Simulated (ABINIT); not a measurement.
# In2S3 (R-3c): a self-consistent loop beyond G0W0, cycle by cycle, part 3 of 4

Wanted: G0W0 and self-consistent gaps of In2S3 (R-3c), with the cost of the cycles.

ABINIT 10.8.3; PBEsol and many-body steps on it, plane waves. Known limits of the many-body steps: not at the basis limit; mesh may overstate the screening; no spin-orbit coupling; coarse k mesh.

So far. Step 11 (QSGW, cycle 3): Against the cycle before, the gap moves by −0.036 eV.

## 14. QSGW, cycle 4

This step: QSGW on PBEsol, plane waves, norm-conserving pseudopotentials.

The input, run.abi:

```
acell 3*1.0 Angstrom
rprim 
  3.280500000020 1.893997558088 5.856666666700
  -3.280500000020 1.893997558088 5.856666666700
  0.000000000000 -3.787995116177 5.856666666700
ntypat 2
znucl 49 16
natom 10
typat 1 1 1 1 2 2 2 2 2 2
xred 
  0.355000000000 0.355000000000 0.355000000000
  0.145000000000 0.145000000000 0.145000000000
  0.645000000000 0.645000000000 0.645000000000
  0.855000000000 0.855000000000 0.855000000000
  0.560000000000 0.940000000000 0.250000000000
  0.250000000000 0.560000000000 0.940000000000
  0.940000000000 0.250000000000 0.560000000000
  0.440000000000 0.060000000000 0.750000000000
  0.750000000000 0.440000000000 0.060000000000
  0.060000000000 0.750000000000 0.440000000000
pp_dirpath "pseudos"
pseudos "In.upf, S.upf"
ecut 33
ngkpt 2 2 2
nshiftk 1
shiftk 0 0 0
kptopt 1
chksymbreak 0
istwfk *1
occopt 1
irdwfk 1
optdriver 4
nband 185
gwcalctyp 28
ecutsigx 33
symsigma 0
nkptgw 4
kptgw 
  0.0000000000 0.0000000000 0.0000000000
  0.5000000000 0.0000000000 0.0000000000
  0.5000000000 0.5000000000 0.0000000000
  0.5000000000 0.5000000000 0.5000000000
bdgw 
  43 70
  43 70
  43 70
  43 70
ecuteps 3.2
irdscr 1
ppmodel 1
irdqps 1
rhoqpmix 0.3
indata_prefix "in"
outdata_prefix "out"
tmpdata_prefix "tmp"
```

Run with:

```
OMP_NUM_THREADS=1 mpirun -n 8 abinit run.abi > log
```

What it wrote:

```text
.Version 10.8.3 of ABINIT. v10.8.2 released Aug 2026.

 Symmetries : space group R-3 c (#167); Bravais hR (rhombohedral)
[... echo of the input left out ...]
== DATASET  1 ==================================================================
-   mpi_nproc: 8, omp_nthreads: 1 (-1 if OMP is not activated)

--- !DatasetInfo
iteration_state: {dtset: 1, }
dimensions: {natom: 10, nkpt: 4, mband: 185, nsppol: 1, nspinor: 1, nspden: 1, mpw: 13350, }
cutoff_energies: {ecut:  33.0, pawecutdg:  -1.0, }
[...]
.  kptgw no:  2; Maximum DeltaE = (   0.000   0.000) for band index:  7
.  kptgw no:  3; Maximum DeltaE = (   0.009   0.009) for band index: 18
.  kptgw no:  4; Maximum DeltaE = (   0.002   0.001) for band index: 16

== END DATASET(S) ==============================================================
================================================================================

 -outvars: echo values of variables after computation  --------
           etotal      0.0000000000E+00
            nband         185
             nkpt           4
          spgroup         167
 [... the other variables as echoed above ...]

 Calculation completed.
```

The job ended after 5 min (8 MPI ranks of Arm Neoverse N1, shared host; peak memory 9.1 GiB; 40 min of CPU time).

This step gave:

| Item | Value |
| --- | --- |
| quasiparticle gap on the mesh | 1.919 eV |
| gap of the density functional on the mesh | 0.6218 eV |
| k of the valence top | 0.5, 0, 0 |
| k of the conduction bottom | 0, 0, 0 |
| least direct quasiparticle gap on the computed points | 2.006 eV |

Against the cycle before, the gap moves by −0.052 eV.

## 15. Screening, 2×2×2 mesh, 185 bands, screening to 87.1 eV

This step: RPA screening on PBEsol, plane waves, norm-conserving pseudopotentials.

run.abi, as its differences from that of step 14:

```diff
@@ -31,23 +31,13 @@
 irdwfk 1
-optdriver 4
+optdriver 3
 nband 185
+ecuteps 3.2
+inclvkb 2
+awtr 1
+symchi 1
 gwcalctyp 28
-ecutsigx 33
-symsigma 0
-nkptgw 4
-kptgw 
-  0.0000000000 0.0000000000 0.0000000000
-  0.5000000000 0.0000000000 0.0000000000
-  0.5000000000 0.5000000000 0.0000000000
-  0.5000000000 0.5000000000 0.5000000000
-bdgw 
-  43 70
-  43 70
-  43 70
-  43 70
-ecuteps 3.2
-irdscr 1
-ppmodel 1
-irdqps 1
-rhoqpmix 0.3
+mbpt_sciss 1.184 eV
+nqptdm 1
+qptdm 
+  0 0 0
 indata_prefix "in"
```

What it wrote:

```text
.Version 10.8.3 of ABINIT. v10.8.2 released Aug 2026.

 Symmetries : space group R-3 c (#167); Bravais hR (rhombohedral)
[... echo of the input left out ...]
== DATASET  1 ==================================================================
-   mpi_nproc: 8, omp_nthreads: 1 (-1 if OMP is not activated)

--- !DatasetInfo
iteration_state: {dtset: 1, }
dimensions: {natom: 10, nkpt: 4, mband: 185, nsppol: 1, nspinor: 1, nspden: 1, mpw: 13350, }
cutoff_energies: {ecut:  33.0, pawecutdg:  -1.0, }
[...]
[... chi0 elements left out ...]
 For q-point:  0.000010 0.000020 0.000030
  dielectric constant =  20.4008
  dielectric constant without local fields =  21.2033

  Average fulfillment of the sum rule on Im[epsilon] for q-point    1 :     40.86  [%]
[... wings left out ...]
== END DATASET(S) ==============================================================
================================================================================

 -outvars: echo values of variables after computation  --------
           etotal      0.0000000000E+00
            nband         185
             nkpt           4
          spgroup         167
 [... the other variables as echoed above ...]

 Calculation completed.
```

The job ended after 2.4 min (8 MPI ranks; peak memory 6.4 GiB; 19 min of CPU time).

Numbers from this step:

```
ε∞ with local fields, on this mesh, along the program's q direction : 20.40
the same without local fields                                       : 21.20
plasma frequency                                                    : 27.53 eV
plane waves in the screening matrix                                 : 405
```

This screening uses the functional's bands under a rigid shift, the mean opening of the cycle before.

## 16. Screening, 2×2×2 mesh, 185 bands, screening to 87.1 eV

This step: RPA screening on PBEsol from quasiparticle energies and orbitals, plane waves, norm-conserving pseudopotentials.

run.abi, as its differences from that of step 15:

```diff
@@ -37,7 +37,9 @@
 symchi 1
+irdqps 1
 gwcalctyp 28
-mbpt_sciss 1.184 eV
-nqptdm 1
+nqptdm 3
 qptdm 
-  0 0 0
+  0.5000000000 0.0000000000 0.0000000000
+  0.5000000000 0.5000000000 0.0000000000
+  0.5000000000 0.5000000000 0.5000000000
 indata_prefix "in"
```

The input, mrgscr.stdin:

```
2
merged
q0_SCR
out_SCR
1
```

Run with:

```
OMP_NUM_THREADS=1 mpirun -n 8 abinit run.abi > log; mrgscr < mrgscr.stdin
```

What it wrote:

```text
.Version 10.8.3 of ABINIT. v10.8.2 released Aug 2026.

 Symmetries : space group R-3 c (#167); Bravais hR (rhombohedral)
[... echo of the input left out ...]
== DATASET  1 ==================================================================
-   mpi_nproc: 8, omp_nthreads: 1 (-1 if OMP is not activated)

--- !DatasetInfo
iteration_state: {dtset: 1, }
dimensions: {natom: 10, nkpt: 4, mband: 185, nsppol: 1, nspinor: 1, nspden: 1, mpw: 13350, }
cutoff_energies: {ecut:  33.0, pawecutdg:  -1.0, }
[...]
q-point number  1        q = ( 0.500000, 0.000000, 0.000000) [r.l.u.]
--------------------------------------------------------------------------------
[... chi0 elements left out ...]
  Average fulfillment of the sum rule on Im[epsilon] for q-point    2 :     43.09  [%]

--------------------------------------------------------------------------------
  q-point number  2        q = ( 0.500000, 0.500000, 0.000000) [r.l.u.]
--------------------------------------------------------------------------------
[... chi0 elements left out ...]
  Average fulfillment of the sum rule on Im[epsilon] for q-point    3 :     42.51  [%]

 [... 1 further q-points ...]
```

Wall time 79 s (8 MPI ranks); peak memory 5.3 GiB.

Numbers from this step:

```
plasma frequency                    : 27.53 eV
plane waves in the screening matrix : 405
```

This screening reads the quasiparticle levels of the cycle before.

## 17. QSGW, cycle 5

This step: QSGW on PBEsol, plane waves, norm-conserving pseudopotentials.

run.abi, as its differences from that of step 16:

```diff
@@ -31,12 +31,10 @@
 irdwfk 1
-optdriver 3
+optdriver 4
 nband 185
-ecuteps 3.2
-inclvkb 2
-awtr 1
-symchi 1
-irdqps 1
 gwcalctyp 28
-nqptdm 3
-qptdm 
+ecutsigx 33
+symsigma 0
+nkptgw 4
+kptgw 
+  0.0000000000 0.0000000000 0.0000000000
   0.5000000000 0.0000000000 0.0000000000
@@ -44,2 +42,12 @@
   0.5000000000 0.5000000000 0.5000000000
+bdgw 
+  43 70
+  43 70
+  43 70
+  43 70
+ecuteps 3.2
+irdscr 1
+ppmodel 1
+irdqps 1
+rhoqpmix 0.3
 indata_prefix "in"
```

Run with:

```
OMP_NUM_THREADS=1 mpirun -n 8 abinit run.abi > log
```

What it wrote:

```text
.Version 10.8.3 of ABINIT. v10.8.2 released Aug 2026.

 Symmetries : space group R-3 c (#167); Bravais hR (rhombohedral)
[... echo of the input left out ...]
== DATASET  1 ==================================================================
-   mpi_nproc: 8, omp_nthreads: 1 (-1 if OMP is not activated)

--- !DatasetInfo
iteration_state: {dtset: 1, }
dimensions: {natom: 10, nkpt: 4, mband: 185, nsppol: 1, nspinor: 1, nspden: 1, mpw: 13350, }
cutoff_energies: {ecut:  33.0, pawecutdg:  -1.0, }
[...]
.  kptgw no:  2; Maximum DeltaE = (   0.005   0.002) for band index: 17
.  kptgw no:  3; Maximum DeltaE = (   0.002   0.011) for band index: 18
.  kptgw no:  4; Maximum DeltaE = (   0.005   0.001) for band index: 17

== END DATASET(S) ==============================================================
================================================================================

 -outvars: echo values of variables after computation  --------
           etotal      0.0000000000E+00
            nband         185
             nkpt           4
          spgroup         167
 [... the other variables as echoed above ...]

 Calculation completed.
```

Run time: 4.8 min. Hardware: 8 MPI ranks; peak memory 9.1 GiB.

Numbers from this step:

```yaml
quasiparticle_gap_on_the_mesh: 1.884 eV
gap_of_the_density_functional_on_the_mesh: 0.6218 eV
k_of_the_valence_top: 0.5, 0, 0
k_of_the_conduction_bottom: 0, 0, 0
least_direct_quasiparticle_gap_on_the_computed_points: 1.971 eV
```

Against the cycle before, the gap moves by −0.035 eV.

## 18. Screening, 2×2×2 mesh, 185 bands, screening to 87.1 eV

This step: RPA screening on PBEsol, plane waves, norm-conserving pseudopotentials.

run.abi, as its differences from that of step 17:

```diff
@@ -31,23 +31,13 @@
 irdwfk 1
-optdriver 4
+optdriver 3
 nband 185
+ecuteps 3.2
+inclvkb 2
+awtr 1
+symchi 1
 gwcalctyp 28
-ecutsigx 33
-symsigma 0
-nkptgw 4
-kptgw 
-  0.0000000000 0.0000000000 0.0000000000
-  0.5000000000 0.0000000000 0.0000000000
-  0.5000000000 0.5000000000 0.0000000000
-  0.5000000000 0.5000000000 0.5000000000
-bdgw 
-  43 70
-  43 70
-  43 70
-  43 70
-ecuteps 3.2
-irdscr 1
-ppmodel 1
-irdqps 1
-rhoqpmix 0.3
+mbpt_sciss 1.154 eV
+nqptdm 1
+qptdm 
+  0 0 0
 indata_prefix "in"
```

What it wrote:

```text
.Version 10.8.3 of ABINIT. v10.8.2 released Aug 2026.

 Symmetries : space group R-3 c (#167); Bravais hR (rhombohedral)
[... echo of the input left out ...]
== DATASET  1 ==================================================================
-   mpi_nproc: 8, omp_nthreads: 1 (-1 if OMP is not activated)

--- !DatasetInfo
iteration_state: {dtset: 1, }
dimensions: {natom: 10, nkpt: 4, mband: 185, nsppol: 1, nspinor: 1, nspden: 1, mpw: 13350, }
cutoff_energies: {ecut:  33.0, pawecutdg:  -1.0, }
[...]
[... chi0 elements left out ...]
 For q-point:  0.000010 0.000020 0.000030
  dielectric constant =  20.6345
  dielectric constant without local fields =  21.4481

  Average fulfillment of the sum rule on Im[epsilon] for q-point    1 :     40.80  [%]
[... wings left out ...]
== END DATASET(S) ==============================================================
================================================================================

 -outvars: echo values of variables after computation  --------
           etotal      0.0000000000E+00
            nband         185
             nkpt           4
          spgroup         167
 [... the other variables as echoed above ...]

 Calculation completed.
```

The job ended after 2.4 min (8 MPI ranks; peak memory 6.4 GiB; 19 min of CPU time).

Numbers from this step:

```yaml
eps_infinity_with_local_fields_on_this_mesh_along_the_program_s_q_direction: 20.63
the_same_without_local_fields: 21.45
plasma_frequency: 27.53 eV
plane_waves_in_the_screening_matrix: 405
```

This screening uses the functional's bands under a rigid shift, the mean opening of the cycle before.

## 19. Screening, 2×2×2 mesh, 185 bands, screening to 87.1 eV

This step: RPA screening on PBEsol from quasiparticle energies and orbitals, plane waves, norm-conserving pseudopotentials.

run.abi, as its differences from that of step 18:

```diff
@@ -37,7 +37,9 @@
 symchi 1
+irdqps 1
 gwcalctyp 28
-mbpt_sciss 1.154 eV
-nqptdm 1
+nqptdm 3
 qptdm 
-  0 0 0
+  0.5000000000 0.0000000000 0.0000000000
+  0.5000000000 0.5000000000 0.0000000000
+  0.5000000000 0.5000000000 0.5000000000
 indata_prefix "in"
```

mrgscr.stdin is that of step 16.

Run with:

```
OMP_NUM_THREADS=1 mpirun -n 8 abinit run.abi > log; mrgscr < mrgscr.stdin
```

What it wrote:

```text
.Version 10.8.3 of ABINIT. v10.8.2 released Aug 2026.

 Symmetries : space group R-3 c (#167); Bravais hR (rhombohedral)
[... echo of the input left out ...]
== DATASET  1 ==================================================================
-   mpi_nproc: 8, omp_nthreads: 1 (-1 if OMP is not activated)

--- !DatasetInfo
iteration_state: {dtset: 1, }
dimensions: {natom: 10, nkpt: 4, mband: 185, nsppol: 1, nspinor: 1, nspden: 1, mpw: 13350, }
cutoff_energies: {ecut:  33.0, pawecutdg:  -1.0, }
[...]
q-point number  1        q = ( 0.500000, 0.000000, 0.000000) [r.l.u.]
--------------------------------------------------------------------------------
[... chi0 elements left out ...]
  Average fulfillment of the sum rule on Im[epsilon] for q-point    2 :     43.07  [%]

--------------------------------------------------------------------------------
  q-point number  2        q = ( 0.500000, 0.500000, 0.000000) [r.l.u.]
--------------------------------------------------------------------------------
[... chi0 elements left out ...]
  Average fulfillment of the sum rule on Im[epsilon] for q-point    3 :     42.48  [%]

 [... 1 further q-points ...]
```

Run time: 66 s. Hardware: 8 MPI ranks; peak memory 5.3 GiB; 8.7 min of CPU time.

Numbers from this step:

```yaml
plasma_frequency: 27.53 eV
plane_waves_in_the_screening_matrix: 405
```

This screening reads the quasiparticle levels of the cycle before.

## 20. QSGW, cycle 6

This step: QSGW on PBEsol, plane waves, norm-conserving pseudopotentials.

run.abi, as its differences from that of step 19:

```diff
@@ -31,12 +31,10 @@
 irdwfk 1
-optdriver 3
+optdriver 4
 nband 185
-ecuteps 3.2
-inclvkb 2
-awtr 1
-symchi 1
-irdqps 1
 gwcalctyp 28
-nqptdm 3
-qptdm 
+ecutsigx 33
+symsigma 0
+nkptgw 4
+kptgw 
+  0.0000000000 0.0000000000 0.0000000000
   0.5000000000 0.0000000000 0.0000000000
@@ -44,2 +42,12 @@
   0.5000000000 0.5000000000 0.5000000000
+bdgw 
+  43 70
+  43 70
+  43 70
+  43 70
+ecuteps 3.2
+irdscr 1
+ppmodel 1
+irdqps 1
+rhoqpmix 0.3
 indata_prefix "in"
```

Run with:

```
OMP_NUM_THREADS=1 mpirun -n 8 abinit run.abi > log
```

What it wrote:

```text
.Version 10.8.3 of ABINIT. v10.8.2 released Aug 2026.

 Symmetries : space group R-3 c (#167); Bravais hR (rhombohedral)
[... echo of the input left out ...]
== DATASET  1 ==================================================================
-   mpi_nproc: 8, omp_nthreads: 1 (-1 if OMP is not activated)

--- !DatasetInfo
iteration_state: {dtset: 1, }
dimensions: {natom: 10, nkpt: 4, mband: 185, nsppol: 1, nspinor: 1, nspden: 1, mpw: 13350, }
cutoff_energies: {ecut:  33.0, pawecutdg:  -1.0, }
[...]
.  kptgw no:  2; Maximum DeltaE = (   0.008   0.000) for band index: 25
.  kptgw no:  3; Maximum DeltaE = (   0.002   0.009) for band index: 18
.  kptgw no:  4; Maximum DeltaE = (   0.012   0.000) for band index:  2

== END DATASET(S) ==============================================================
================================================================================

 -outvars: echo values of variables after computation  --------
           etotal      0.0000000000E+00
            nband         185
             nkpt           4
          spgroup         167
 [... the other variables as echoed above ...]

 Calculation completed.
```

The job ended after 4.2 min (8 MPI ranks; peak memory 9.1 GiB; 34 min of CPU time).

This step gave:

```yaml
quasiparticle_gap_on_the_mesh: 1.865 eV
gap_of_the_density_functional_on_the_mesh: 0.6218 eV
k_of_the_valence_top: 0.5, 0, 0
k_of_the_conduction_bottom: 0, 0, 0
least_direct_quasiparticle_gap_on_the_computed_points: 1.951 eV
```

Against the cycle before, the gap moves by −0.019 eV.

## 21. Screening, 2×2×2 mesh, 185 bands, screening to 87.1 eV

This step: RPA screening on PBEsol, plane waves, norm-conserving pseudopotentials.

run.abi, as its differences from that of step 20:

```diff
@@ -31,23 +31,13 @@
 irdwfk 1
-optdriver 4
+optdriver 3
 nband 185
+ecuteps 3.2
+inclvkb 2
+awtr 1
+symchi 1
 gwcalctyp 28
-ecutsigx 33
-symsigma 0
-nkptgw 4
-kptgw 
-  0.0000000000 0.0000000000 0.0000000000
-  0.5000000000 0.0000000000 0.0000000000
-  0.5000000000 0.5000000000 0.0000000000
-  0.5000000000 0.5000000000 0.5000000000
-bdgw 
-  43 70
-  43 70
-  43 70
-  43 70
-ecuteps 3.2
-irdscr 1
-ppmodel 1
-irdqps 1
-rhoqpmix 0.3
+mbpt_sciss 1.137 eV
+nqptdm 1
+qptdm 
+  0 0 0
 indata_prefix "in"
```

What it wrote:

```text
.Version 10.8.3 of ABINIT. v10.8.2 released Aug 2026.

 Symmetries : space group R-3 c (#167); Bravais hR (rhombohedral)
[... echo of the input left out ...]
== DATASET  1 ==================================================================
-   mpi_nproc: 8, omp_nthreads: 1 (-1 if OMP is not activated)

--- !DatasetInfo
iteration_state: {dtset: 1, }
dimensions: {natom: 10, nkpt: 4, mband: 185, nsppol: 1, nspinor: 1, nspden: 1, mpw: 13350, }
cutoff_energies: {ecut:  33.0, pawecutdg:  -1.0, }
[...]
[... chi0 elements left out ...]
 For q-point:  0.000010 0.000020 0.000030
  dielectric constant =  20.7699
  dielectric constant without local fields =  21.5899

  Average fulfillment of the sum rule on Im[epsilon] for q-point    1 :     40.76  [%]
[... wings left out ...]
== END DATASET(S) ==============================================================
================================================================================

 -outvars: echo values of variables after computation  --------
           etotal      0.0000000000E+00
            nband         185
             nkpt           4
          spgroup         167
 [... the other variables as echoed above ...]

 Calculation completed.
```

Run time: 2.4 min. Hardware: 8 MPI ranks; peak memory 6.4 GiB.

Numbers from this step:

```yaml
eps_infinity_with_local_fields_on_this_mesh_along_the_program_s_q_direction: 20.77
the_same_without_local_fields: 21.59
plasma_frequency: 27.53 eV
plane_waves_in_the_screening_matrix: 405
```

This screening uses the functional's bands under a rigid shift, the mean opening of the cycle before.

(Continued in part 4 of 4.)

[Paths, hosts, dates, memory and timing lines, banners, echoed tables and standing remarks are left out of the program output.]

[Logs are printed without paths, hosts, clocks, repeated set-up lines and the standing remarks that a program may print on its own settings, such as how far it seeks lower states.]

[Runs of the session that timed out or met a known fault of the program may be left out.]

[Hosts, paths, dates, database ids (printed as entryN), source tags and the programs' standing remarks are cut or masked in the printed files.]

[G0W0 gaps are taken among the corrected bands and points alone; a level outside them can change the order at an edge.]

[Where the unnamed code stands beside ABINIT at settings called matched, ABINIT's density can come from a denser mesh and the files from another edition; pairs whose starting gaps differed by over 0.03 eV were left out, so agreement reads better than it is.]
